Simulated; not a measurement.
# H_O (+2) in a 81-atom cell of Li2O (Fm-3m), part 2 of 2

Wanted: the geometry of H_O at charge +2 in Li2O (Fm-3m), and the states that it brings. We take a cell of 81 host atoms with 1 O taken out and 1 H put in.

Plane-wave PAW DFT, PBEsol; relaxation and single points of a defect supercell at fixed charge in a uniform background.

So far: Starting point; Relaxing the atoms, PBEsol.

**3. Levels and charges at this geometry**

Level of this step: plane-wave PAW DFT, PBEsol; single point of a charged defect supercell on the structure relaxed with PBEsol; PAW set soft_1.

The relaxed structure is kept and the sampling changed to a 2×2×2 shifted mesh. This run also reports how far each state near the gap is spread, and the spin density at the nuclei.

The sampling is now a 2×2×2 shifted mesh.

The input, qp2_M1.point/input.yaml:

```yaml
crystal:
  checkpoint: "../qp2_M1.relax.run"
  host: checkpoint
total_charge: 2
basis:
  ecutwfc: 420
  xc_grid: 2
hamiltonian:
  xc: pbesol
  pseudopotentials: { kind: paw, paw: { folder: soft_1 }, xc_functional: pbe }
kpoints:
  mp_grid: { grid: [2, 2, 2], shift: [0.5, 0.5, 0.5] }
magnetization:
  spin_polarized: true
  initial_magnetization: 1
  spin_locking: { lock_magnetization: hard }
scf:
  occupations: { method: fermi_dirac, width: 0.01 }
  max_iter: 80
output:
  forces: true
  eigenvalues: true
  charged_corrections:
    epsilon: 2.94
    static_epsilon: 7.44
    defect_position: [0.666667, 0.333333, 0.666667]
  eigenstates: { localisation: true }
  populations: true
  efg: {}
checkpoint:
  read: "../qp2_M1.relax.run"
  write: "../qp2_M1.point.run"
  compress: false
  write_wavefunctions: false
  write_every: 100000
```

On the command line:

```bash
> dft run input.yaml --threads 4 --pin off --max-ram 7536MiB --backend cpu --events-out ev --progress --plain --runs-dir out
```

Numbers of over 12 decimals in the logs are rounded to 6 here.

What it wrote:

```text
[...]
crystal.checkpoint: the structure is that of <dir>, a `relax` run, at its step 6: its result, under pbesol at a charge of 2 e; 81 atoms read, 0 with a starting moment; crystal.structure_sha256 for this input is
[...]
Crystal: 81 atoms, lattice volume = 647.690 Å³
Basis set: ecut = 420 eV, 12627 PW (Γ), exchange–correlation on 144×144×144 points (8 copies of the dense FFT grid, shifted against one another)
Bands: 240, of which v1, the nominal top of the filled ones, is band 159 counted from 1 (158 counted from 0)
Symmetry: 1 space group operations
[...]
k-points: 4 of 8 (time reversal used)
[...]
Stability of the state it starts from, as read at its close in the collinear treatment: not read negative (Ritz values of 1 − χ₀K, real part plus size of imaginary part, from 1.1 to 1.1, by its mixing steps under no symmetry); [...]
Starting moments: Σ|m| = 1 μB on 81 of 81 sites; this step starts from the density that it was given
[...]
iter 1 solved again at ethr=1.01e-5 eV; its pass at ethr=3.10e-3 eV (dr2=3.21e-2 eV) is discarded
SCF iter   1: F=—  HF=-25647.632916 eV  |F-HF|=—  |Δ(HF+E_count)|=         —  Δρ=3.10e-3 (↑3.82e-4 ↓3.10e-3)  dr2=3.21e-2  dr2_m=1.43e-2  M=1.000 μB ∫|m|=1.126 μB  β_m=0.30  ethr=1.01e-5  ⟨swp⟩=23.9  Hψ=26932  notcnv=0  defer=123
[...]
spin=Collinear: Kerker preconditioning applied to the charge; magnetization (m = ρ↑ − ρ↓) channel mixes plain (no charge-response kernel on spin).
SCF iter   2: F=—  HF=-25647.632149 eV  |F-HF|=—  |Δ(HF+E_count)|=   7.67e-4  Δρ=2.15e-3 (↑3.09e-4 ↓2.15e-3)  dr2=1.45e-2  dr2_m=7.34e-3  M=1.000 μB ∫|m|=1.124 μB  β_m=0.61  ethr=1.01e-5  ⟨swp⟩=1.8  Hψ=2318  notcnv=0  defer=170
[...]
SCF iter  14: F=-25647.632231 eV  HF=-25647.632231 eV  |F-HF|=7.19e-9  |Δ(HF+E_count)|=   5.05e-9  Δρ=5.98e-7 (↑2.55e-7 ↓5.98e-7)  dr2=8.58e-9  dr2_m=2.89e-10  M=1.000 μB ∫|m|=1.122 μB  ethr=1.11e-11  ⟨swp⟩=2.1  Hψ=3223  notcnv=0
SCF 1 converged in 14 iterations: F = -25647.632231 eV  dr2 = 8.58e-9
[...]
SCF converged after 14 iterations
[...]
Magnetization: 1.0000 μB (159.0000 up, 158.0000 down)
Absolute magnetization: 1.1213 μB (∫|ρ↑−ρ↓|, with the PAW one-centre terms)
[...]
Per-site moments (μB) at R_I (Å): [(-0.000232895, 0.816779), (-0.000184776, 0.812201), (0.047924, 0.810234), [... 78 left out ...]
Free energy (F): -25647.632231 eV
[...]
Internal energy: -25647.626048 eV  (E = F + TS)
E sigma→0 (E₀):  -25647.629139 eV
Entropy (-TS):   -0.006183 eV (-0.076 meV/atom)
Fermi energy:    2.719846 (↑ 5.373041, ↓ 2.719846) eV
[...]
--- Forces (eV/Å), atoms counted from 1 ---
  atom   1  Li     0.00985104    -0.00335930     0.01724895
  atom   2  Li     0.02428603    -0.04234181    -0.00315565
  [... 28 atoms left out ...]
  atom  31  Li    -0.00770982     0.01212725     0.00489238
  [... 2 atoms left out ...]
  atom  34  Li     0.00394209    -0.00546920     0.02413879
  [... 5 atoms left out ...]
  atom  40  Li    -0.00145857     0.03025469    -0.00640924
  [... 3 atoms left out ...]
  atom  44  Li    -0.01786266     0.00214745    -0.00282621
  atom  45  O      0.01068925     0.00405139     0.00870318
  [... 12 atoms left out ...]
  atom  58  Li     0.01786680    -0.00350968     0.00213959
  [... 3 atoms left out ...]
  atom  62  Li     0.00126365    -0.03068623     0.00645398
  [... 5 atoms left out ...]
  atom  68  Li    -0.00400484     0.00628398    -0.02545354
  [... 2 atoms left out ...]
  atom  71  Li     0.00728572    -0.01267038    -0.00535456
  atom  72  H      0.00038797     0.00050899     0.00083426
  [... 9 atoms left out ...]
  max |Σ_I F_I| component: 1.86e-6 eV/Å
--- PAW observables at the nuclei: V_zz in 10²¹ V/m², potentials from the cell's mean, atoms counted from 1 ---
  [... 60 lines on atoms farther from the defect left out ...]
  atom  31  Li V_zz =    +0.293181   η = 0.0200   by run symmetry: allowed
            electrostatic potential = -166.512617 V   contact ρ = 93.230497 e/Å³   contact ρ_s (e/Å³): all electrons -0.003805, valence -0.003698
  [... 4 lines on atoms farther from the defect left out ...]
  atom  34  Li V_zz =    +0.298102   η = 0.0082   by run symmetry: allowed
[...]
atom  40  Li V_zz =    +0.298544   η = 0.0137   by run symmetry: allowed
[...]
atom  44  Li V_zz =    +0.298713   η = 0.0028   by run symmetry: allowed
[...]
atom  45  O  V_zz =    +0.548388   η = 0.6751   by run symmetry: allowed
[...]
atom  58  Li V_zz =    +0.298989   η = 0.0024   by run symmetry: allowed
[...]
atom  62  Li V_zz =    +0.298625   η = 0.0143   by run symmetry: allowed
[...]
atom  68  Li V_zz =    +0.298498   η = 0.0092   by run symmetry: allowed
[...]
atom  71  Li V_zz =    +0.293637   η = 0.0206   by run symmetry: allowed
[...]
atom  72  H  V_zz =    +0.002159   η = 0.3828   by run symmetry: allowed
[...]
--- Charged-cell corrections in eV (Makov–Payne, q = +2.000 e, ε = 2.940 of the electrons, 7.440 with the ions) ---
[...]
E_corr1          = +3.270030  (monopole, q²α_M/2εL)
  F Makov-Payne    = n/a  (the rows are of the electrons' constant alone; dft place-levels tells what screens the charge)
[...]
--- Band table (eV; the first three rows and the last of 8) ---
[...]
[... further k-points left out ...]
--- Löwdin populations: 81 sites ---
  site symbol       q [e]    m [muB]
     0     Li      2.2775    -0.0011
     1     Li      2.2765    -0.0017
  [... 28 atoms left out ...]
    30     Li      2.2876    -0.0009
  [... 2 atoms left out ...]
    33     Li      2.2876    -0.0006
  [... 5 atoms left out ...]
    39     Li      2.2875    -0.0006
  [... 3 atoms left out ...]
    43     Li      2.2876    -0.0007
    44      O      7.2465     0.0375
  [... 12 atoms left out ...]
    57     Li      2.2876    -0.0007
  [... 3 atoms left out ...]
    61     Li      2.2875    -0.0006
  [... 5 atoms left out ...]
    67     Li      2.2876    -0.0006
  [... 2 atoms left out ...]
    70     Li      2.2876    -0.0009
    71      H      1.4925     0.0001
  [... 9 atoms left out ...]
  spilling = 0.012858 (of n_electrons = 317.000000)
```

Elapsed: 2.8 min, on 4 threads of Arm Neoverse V1, shared host; peak memory 3.4 GiB.

Reading the cycles: dr2 is the Hartree energy of the density residual (eV), the measure of convergence; HF is the Harris–Foulkes estimate of the energy, which meets the free energy F at convergence.

Under PBEsol at a 2×2×2 shifted mesh the largest force component on this structure is 0.04 eV/Å.

States next to the filling edge at the first k-point, on the run's own zero (eigenstates.tsv). The participation number counts the atoms that a state is spread over, of 81; bands count from 0.

```
spin  band  energy (eV)  occupation  participation  largest share on  share
down   151        2.502        1.00           31.0               O15   0.05
down   152        2.509        1.00           27.0               O60   0.06
down   153        2.510        1.00           27.8                O3   0.05
down   154        2.578        1.00           33.0               O33   0.05
down   155        2.595        1.00           33.1               O21   0.05
down   156        2.610        1.00           31.7               O21   0.05
down   157        2.781        0.00           29.5               O60   0.05
down   158        2.800        0.00           28.8               O12   0.05
down   159        8.154        0.00           33.0               H72   0.09
down   160        8.423        0.00           30.6               H72   0.10
down   161        8.425        0.00           31.8               H72   0.10
  up   153        2.472        1.00           28.3                O3   0.05
  up   154        2.518        1.00           32.8               O33   0.05
  up   155        2.526        1.00           32.8               O21   0.05
  up   156        2.575        1.00           32.5               O21   0.05
  up   157        2.709        1.00           30.3               O60   0.05
  up   158        2.719        1.00           29.8               O12   0.05
  up   159        8.153        0.00           32.8               H72   0.09
  up   160        8.420        0.00           29.7               H72   0.10
  up   161        8.421        0.00           30.9               H72   0.10
  up   162        8.510        0.00           72.3              Li32   0.02
  up   163        8.569        0.00           70.8              Li40   0.03
```

Valence electrons by atom (Löwdin), nearest atoms first, with the excess over far atoms of the same element, which can also hold differences between inequivalent host sites (the log counts sites from 0):

```
atom  distance from the centre (Å)  electrons  excess
 H72                          0.00      1.492       -
Li31                          2.12      2.288   0.010
Li71                          2.12      2.288   0.010
Li44                          2.12      2.288   0.010
Li34                          2.12      2.288   0.010
Li68                          2.12      2.288   0.010
Li40                          2.12      2.288   0.010
Li58                          2.12      2.288   0.010
```

The largest moments in the atoms' spheres: O51 0.05, O6 0.05, O3 0.05, O48 0.05, O30 0.05, O24 0.05 μB.

Contact couplings A = (2/3) μ0 ge μB gN μN ρs / (2S h), for each element's most abundant magnetic isotope:

```
atom  isotope  distance from the centre (Å)  contact spin density (e/Å³)  A (MHz)
 Li2      7Li                          5.95                     -0.00740     -1.9
Li10      7Li                          5.95                     -0.00740     -1.9
Li23      7Li                          5.95                     -0.00735     -1.9
Li25      7Li                          5.95                     -0.00734     -1.9
Li19      7Li                          5.94                     -0.00730     -1.9
Li20      7Li                          5.94                     -0.00730     -1.9
Li47      7Li                          5.94                     -0.00729     -1.9
Li73      7Li                          5.95                     -0.00729     -1.9
Li32      7Li                          5.94                     -0.00691     -1.8
Li70      7Li                          5.94                     -0.00691     -1.8
```

From the caveats of place-levels on the PBEsol run of this state at a 2×2×2 shifted mesh, each cut to its opening words:

- charge +2 (1 μB): it parts from the run at its places by a charge that spreads by about 3.1 Å along one vector (1.4 Å or more is wide), by its potential at epsilon 2.94, taken [...]
- charge +2 (1 μB): a band-filling correction moves a carrier to the host's band edge, which changes its energy by -0.783 eV
- charge +2 (1 μB): its alignment with the host at atomic sites is doubtful: the mean over the far sites moves by +0.0517 eV from their farther parts to their nearer, more than [...]
- charge +2 (1 μB): its displacements don't fall off away from the defect: farther atoms stand 0.012 Å off the host's places

**4. Summary of results**

| Item | Value |
| --- | --- |
| charge | +2 |
| total moment | 1.00 μB, locked in the input |
| energy gained in the first finished relaxation of this state as set up | 1.30 eV, from the randomly displaced start |
| largest displacement from the ideal sites | 0.14 Å |
| neighbours of H72 | Li 2.12, Li 2.12, Li 2.12, Li 2.12, Li 2.12, Li 2.12, Li 2.12, Li 2.12 Å |
| move of H72 off its site | 0.00 Å |
| states at the filling edge | filled in part |
| largest moment in an atom's sphere | 0.05 μB on O51; 5 others come within a tenth of that |

**Reading.** At charge +2 the cell relaxes by 1.30 eV from its start (a figure that depends in part on that start) in its first finished relaxation; after the last one (PBEsol) atoms stand up to 0.14 Å from the ideal sites. place-levels (PBEsol) holds charge +2 at 1 μB, and puts (+2/+1) at 0.00 eV (with band filling) above the valence top, with a gap of 4.88 eV. The energy fell by 1.300 eV from the randomly displaced start; against the sites as typed, Li62 ends farthest off, by 0.14 Å. Against a neutral run at the same places, place-levels reads the difference in charge as wide (3.09 Å where it is widest against the cell, wide from 1.37 Å); the carrier so read can be that of either run. Under PBEsol at a 2×2×2 shifted mesh, some levels at the filling edge are filled in part, under a smearing of 0.01 eV. Under PBEsol at a 2×2×2 shifted mesh, the place-levels run that reads this state adds a band-filling term of -0.78 eV, which it does where it finds carriers beyond a band edge of the host. Under PBEsol the spin or a carrier reads as spread out; as far as it is, those hyperfine couplings shrink as the cell grows and aren't those of a centre alone. Limits: PBEsol makes the gap too small and tends to spread out bound carriers.

[Logs are printed without paths, hosts, clocks, repeated set-up lines and the standing remarks that a program may print on its own settings, such as how far it seeks lower states.]

[Hosts, paths, dates, database ids (printed as entryN), source tags and the programs' standing remarks are cut or masked in the printed files.]

[A defect's name tells the site on which it was built; relaxed atoms can leave that site.]

[For some hosts the program warned that the k-mesh of the response run may be too coarse for force constants and the static dielectric constant; such warnings are not shown here.]
